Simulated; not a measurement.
# V_O-V_In (+1) in a 80-atom cell of In2O3 (R-3c), part 2 of 2

Wanted: the geometry of V_O-V_In at charge +1 in In2O3 (R-3c), and the states that it brings. We take a cell of 80 host atoms with 1 O and 1 In taken out.

Plane-wave PAW DFT, r2SCAN; relaxation and single points of a defect supercell at fixed charge in a uniform background.

So far: The starting structure; Relaxing the atoms, r2SCAN.

## Step 3: Single point on the relaxed structure

Level of this step: plane-wave PAW DFT, r2SCAN; single point of a charged defect supercell on the structure relaxed with r2SCAN; PAW set soft_1.

The relaxed structure is kept and the sampling changed to a 2×2×2 shifted mesh. This run also reports how far each state near the gap is spread, and the spin density at the nuclei.

The sampling is now a 2×2×2 shifted mesh.

Input file qp1_M2.point/input.yaml:

```yaml
crystal:
  checkpoint: "../qp1_M2.relax.run"
  host: checkpoint
total_charge: 1
basis:
  ecutwfc: 500
  xc_grid: 2
hamiltonian:
  xc: r2scan
  pseudopotentials: { kind: paw, paw: { folder: soft_1 } }
kpoints:
  mp_grid: { grid: [2, 2, 2], shift: [0.5, 0.5, 0.5] }
magnetization:
  spin_polarized: true
  initial_magnetization: 2
  spin_locking: { lock_magnetization: hard }
scf:
  occupations: { method: fermi_dirac, width: 0.01 }
  max_iter: 100
output:
  forces: true
  eigenvalues: true
  charged_corrections:
    epsilon: [5.22, 5.22, 4.98]
    static_epsilon: [12.14, 12.14, 15.15]
    defect_position: [0.600914, 0.276766, 0.702619]
  eigenstates: { localisation: true }
  populations: true
  efg: {}
checkpoint:
  read: "../qp1_M2.relax.run"
  write: "../qp1_M2.point.run"
  compress: false
  write_wavefunctions: false
  write_every: 100000
```

Launch:

```
> dft run input.yaml --threads 9 --pin off --max-ram 37683MiB --backend cuda --events-out ev --progress --plain --runs-dir out
```

Numbers of over 12 decimals in the logs are rounded to 6 here.

The log of the run:

```text
[...]
crystal.checkpoint: the structure is that of <dir>, a `relax` run, at its step 9: its result, under r2scan at a charge of 1 e; 78 atoms read, 0 with a starting moment; crystal.structure_sha256 for this input is
In: output.efg is read without spin–orbit coupling, which moves field gradients at and beside such atoms by some per cent and up to a factor of two; PAW files take it under magnetization.noncollinear and magnetization.spin_orbit
[...]
GPU FFT provider: cuFFT
GPU libraries: cuBLAS 13.8.2, cuFFT 12.4.0, cuSOLVER 12.3.4
Crystal: 78 atoms, lattice volume = 1020.616 Å³
Basis set: ecut = 500 eV, 25859 PW (Γ), exchange–correlation on 180×180×180 points (8 copies of the dense FFT grid, shifted against one another)
Bands: 421, of which v1, the nominal top of the filled ones, is band 342 counted from 1 (341 counted from 0)
Symmetry: 1 space group operations
[...]
k-points: 4 of 8 (time reversal used)
[...]
Stability of the state it starts from, as read at its close in the collinear treatment: not read, because the mixer in use, unlike msr1, does not test its closes by its own steps (another_mixer); its run was given moments
Starting moments: Σ|m| = 2 μB on 78 of 78 sites; this step starts from the density that it was given
[...]
GPU buffer pool allocated for 729000 grid points (all kernels)
[...]
SCF iter   9: F=-200715.084578 eV  HF=-200715.084578 eV  |F-HF|=2.24e-8  |Δ(HF+E_count)|=   7.54e-8  Δρ=1.76e-6 (↑1.50e-6 ↓1.76e-6)  dr2=7.95e-8  dr2_τ=9.57e-10  dr2_m=2.32e-9  M=2.000 μB ∫|m|=2.306 μB  ethr=1.46e-11  ⟨swp⟩=2.9  Hψ=11700  notcnv=0
SCF 1 converged in 9 iterations: F = -200715.084578 eV  dr2 = 7.95e-8
[...]
this state was not tested for a lower state beside it, because the mixer in use, unlike msr1, does not test its closes by its own steps (another_mixer; see scf.mixing.algorithm and scf.lower_state_search)
SCF converged after 9 iterations
Magnetization: 2.0000 μB (343.0000 up, 341.0000 down)
Absolute magnetization: 2.3122 μB (∫|ρ↑−ρ↓|, with the PAW one-centre terms)
[...]
Per-site moments (μB) at R_I (Å): [(0.000291566, 0.875079), (0.000130428, 0.845748), (-0.000247688, 0.877372), [... 75 left out ...]
Free energy (F): -200715.084578 eV
[...]
Internal energy: -200715.084578 eV  (E = F + TS)
E sigma→0 (E₀):  -200715.084578 eV
Fermi energy:    8.524860 (↑ 9.203137, ↓ 8.524857) eV
[...]
--- Forces (eV/Å), atoms counted from 1 ---
  atom   1  In    -0.00041717     0.00143383     0.00128402
  atom   2  In    -0.00544503     0.00085547     0.00387954
  [... 3 atoms left out ...]
  atom   6  O     -0.00748507     0.00347604     0.00260537
  [... 4 atoms left out ...]
  atom  11  In    -0.00169983     0.00549618     0.00932722
  atom  12  In    -0.00625493    -0.00521888    -0.00746168
  [... 5 atoms left out ...]
  atom  18  O      0.00769689     0.01504752     0.01002338
  [... 31 atoms left out ...]
  atom  50  O      0.00876058    -0.01740544     0.00940749
  [... 3 atoms left out ...]
  atom  54  O     -0.02017207     0.00431191    -0.00348903
  atom  55  O     -0.00149665     0.00706648    -0.00149986
  [... 1 atom left out ...]
  atom  57  O     -0.01812684    -0.00771970    -0.00150545
  atom  58  O      0.01449795    -0.01649885     0.00316437
  [... 13 atoms left out ...]
  atom  72  In     0.01054078    -0.00735193    -0.00839160
  [... 6 atoms left out ...]
  max |Σ_I F_I| component: 8.36e-4 eV/Å
--- PAW observables at the nuclei: V_zz in 10²¹ V/m², potentials from the cell's mean, atoms counted from 1 ---
  [... 10 lines on atoms farther from the defect left out ...]
  atom   6  O  V_zz =    -4.508917   η = 0.2261   by run symmetry: allowed
            electrostatic potential = -626.639355 V   contact ρ = 2156.693756 e/Å³   contact ρ_s (e/Å³): all electrons -0.018854, valence -0.020442
  [... 8 lines on atoms farther from the defect left out ...]
  atom  11  In V_zz =   +12.975446   η = 0.4733   by run symmetry: allowed
[...]
atom  12  In V_zz =   +11.152721   η = 0.3284   by run symmetry: allowed
[...]
atom  18  O  V_zz =    -7.175554   η = 0.8496   by run symmetry: allowed
[...]
atom  50  O  V_zz =    -6.558402   η = 0.5885   by run symmetry: allowed
[...]
atom  54  O  V_zz =   +18.779598   η = 0.3260   by run symmetry: allowed
[...]
atom  55  O  V_zz =   +18.744596   η = 0.3190   by run symmetry: allowed
[...]
atom  57  O  V_zz =    -3.835751   η = 0.5172   by run symmetry: allowed
[...]
atom  58  O  V_zz =    -4.602539   η = 0.7807   by run symmetry: allowed
[...]
atom  72  In V_zz =   +16.651908   η = 0.3123   by run symmetry: allowed
[...]
F Makov-Payne    = n/a  (the rows are of the electrons' constant alone; dft place-levels tells what screens the charge)
[...]
--- Band table (eV; the first three rows and the last of 8) ---
[...]
[... further k-points left out ...]
--- Löwdin populations: 78 sites ---
  site symbol       q [e]    m [muB]
     0     In     11.7345    -0.0014
     1     In     11.7370    -0.0008
  [... 3 atoms left out ...]
     5      O      6.7701    -0.0011
  [... 4 atoms left out ...]
    10     In     11.7365    -0.0020
    11     In     11.7505    -0.0009
  [... 5 atoms left out ...]
    17      O      6.7742     0.0281
  [... 31 atoms left out ...]
    49      O      6.7867     0.0156
  [... 3 atoms left out ...]
    53      O      6.4609     0.8125
    54      O      6.4609     0.8113
  [... 1 atom left out ...]
    56      O      6.7709     0.0018
    57      O      6.7750     0.0072
  [... 13 atoms left out ...]
    71     In     11.7366    -0.0009
  [... 6 atoms left out ...]
  spilling = 0.003666 (of n_electrons = 684.000000)
```

The job ended after 22 s (1 × NVIDIA H100 80GB HBM3 with 9 threads of AMD EPYC 7R13 (Zen 3), shared host; peak memory 3.3 GiB; 2.2 min of CPU time).

The column dr2 measures how far the density is from self-consistency, as an energy; F and HF (Harris–Foulkes) agree once it is small.

Under r2SCAN at a 2×2×2 shifted mesh the largest force component on this structure is 0.03 eV/Å.

From eigenstates.tsv, first k-point; energies on the run's zero. The participation number counts the atoms that a state is spread over, of 78; bands count from 0.

```csv
spin,band,energy (eV),occupation,participation,largest share on,share
down,335,8.026,1.00,32.7,O47,0.08
down,336,8.065,1.00,16.7,O18,0.15
down,337,8.143,1.00,12.5,O50,0.18
down,338,8.158,1.00,13.3,O77,0.18
down,339,8.269,1.00,5.9,O18,0.31
down,340,8.309,1.00,4.9,O77,0.41
down,341,8.737,0.00,4.5,O54,0.33
down,342,9.008,0.00,3.6,O55,0.37
down,343,10.202,0.00,65.5,In72,0.05
down,344,11.807,0.00,28.7,In72,0.14
down,345,12.505,0.00,32.1,In72,0.13
up,337,7.999,1.00,29.1,O47,0.09
up,338,8.033,1.00,16.3,O77,0.17
up,339,8.120,1.00,13.9,O50,0.17
up,340,8.126,1.00,12.7,O18,0.19
up,341,8.203,1.00,7.7,O77,0.29
up,342,8.233,1.00,5.9,O50,0.36
up,343,10.170,0.00,66.0,In72,0.05
up,344,11.796,0.00,29.1,In72,0.13
up,345,12.466,0.00,32.4,In72,0.13
up,346,12.990,0.00,27.7,In72,0.09
up,347,13.366,0.00,44.1,In24,0.08
```

Under r2SCAN at the first k-point of a 2×2×2 shifted mesh, the highest filled state is spin down, spread over 5 of 78 atoms, and the lowest empty one, 0.43 eV above it, is spin down, spread over 5 of 78 atoms.

Löwdin populations of the atoms near the centre, and their excess over far atoms of the same element, which can also hold differences between inequivalent host sites (the log counts sites from 0):

```
atom  distance from the centre (Å)  electrons  excess
 O18                          2.50      6.774  -0.004
 O50                          2.56      6.787   0.009
In11                          2.69     11.737   0.005
 O54                          2.83      6.461  -0.317
 O55                          2.83      6.461  -0.317
In72                          2.96     11.737   0.005
  O6                          3.05      6.770  -0.008
 O58                          3.21      6.775  -0.003
```

The largest moments in the atoms' spheres: O54 0.70, O55 0.70, O64 0.12, O5 0.12, O77 0.06, O18 0.03 μB.

Isotropic hyperfine couplings from the contact spin densities (Fermi contact term with core polarisation, no dipolar part), the largest:

```csv
atom,isotope,distance from the centre (Å),contact spin density (e/Å³),A (MHz)
In42,115In,4.01,-1.16,-84.6
In70,115In,4.55,-1.12,-82.1
In44,115In,3.51,-0.911,-66.5
In14,115In,4.33,-0.883,-64.5
In69,115In,4.16,-0.677,-49.4
In24,115In,5.65,-0.633,-46.2
In41,115In,3.54,-0.574,-41.9
O54,17O,2.83,0.727,-32.7
O55,17O,2.83,0.725,-32.5
In61,115In,5.22,-0.210,-15.3
```

From the caveats of place-levels on the r2SCAN run of this state at a 2×2×2 shifted mesh, each cut to its opening words:

- charge +1 (2 μB): it parts from the run at its places by a charge that spreads by about 2.4 Å along one vector (1.6 Å or more is wide), by its potential at epsilon [5.22, 5.22, [...]
- charge +1 (2 μB): its alignment with the host at atomic sites is doubtful: the mean over the far sites moves by -0.0564 eV from their farther parts to their nearer, more than [...]
- charge +1 (2 μB): the far atoms show a dipole or second moment of the defect's charge, for which the correction takes or leaves out 0.344 eV: further moments aren't read, and [...]
- charge +1 (2 μB): its displacements don't fall off away from the defect: farther atoms stand 0.042 Å off the host's places
- charge +1 (2 μB): flagged: stability check not made

## Step 4: Results

```yaml
charge: +1
total_moment: 2.00 μB, locked in the input
energy_gained_in_the_first_finished_relaxation_of_this_state_as_set_up: 2.61 eV, from the randomly displaced start
largest_displacement_from_the_ideal_sites: 0.25 Å
atoms_nearest_to_the_centre: O 2.50, O 2.56, In 2.69, O 2.83, O 2.83, In 2.96 Å
correction_by_place_levels_image_charge_and_alignment_r2scan: -0.33 eV
highest_filled_state_at_the_first_k_point: spin down, spread over 5 of 78 atoms
lowest_empty_state_at_the_first_k_point: 0.43 eV above it, spin down, spread over 5 of 78 atoms
largest_moment_in_an_atom_s_sphere: 0.70 μB on O54; 1 other comes within a tenth of that
largest_contact_hyperfine_coupling: -85 MHz (115In, In42)
```

What this shows: At charge +1 the cell relaxes by 2.61 eV from its start (a figure that depends in part on that start) in its first finished relaxation; after the last one (r2SCAN) atoms stand up to 0.25 Å from the ideal sites; at the first k-point the highest filled state is spread over 5 of 78 atoms and the lowest empty one lies 0.43 eV above it. place-levels (r2SCAN) holds charge +1 at 2 μB (lowest) and 0 μB (0.54 eV over the lowest), and puts (+1/0) at 0.43 eV above the valence top, with a gap of 1.80 eV. The energy fell by 2.613 eV from the randomly displaced start; against the sites as typed, In53 ends farthest off, by 0.25 Å, once the mean shift is taken out. Against a neutral run at the same places, place-levels reads the difference in charge as wide (2.41 Å where it is widest against the cell, wide from 1.57 Å); the carrier so read can be that of either run. Keep in mind: r2SCAN makes the gap too small and tends to spread out bound carriers; spin–orbit coupling, which can matter with heavy atoms, is left out.

[Logs are printed without paths, hosts, clocks, repeated set-up lines and the standing remarks that a program may print on its own settings, such as how far it seeks lower states.]

[Hosts, paths, dates, database ids (printed as entryN), source tags and the programs' standing remarks are cut or masked in the printed files.]

[A defect's name tells the site on which it was built; relaxed atoms can leave that site.]

[For some hosts the program warned that the k-mesh of the response run may be too coarse for force constants and the static dielectric constant; such warnings are not shown here.]
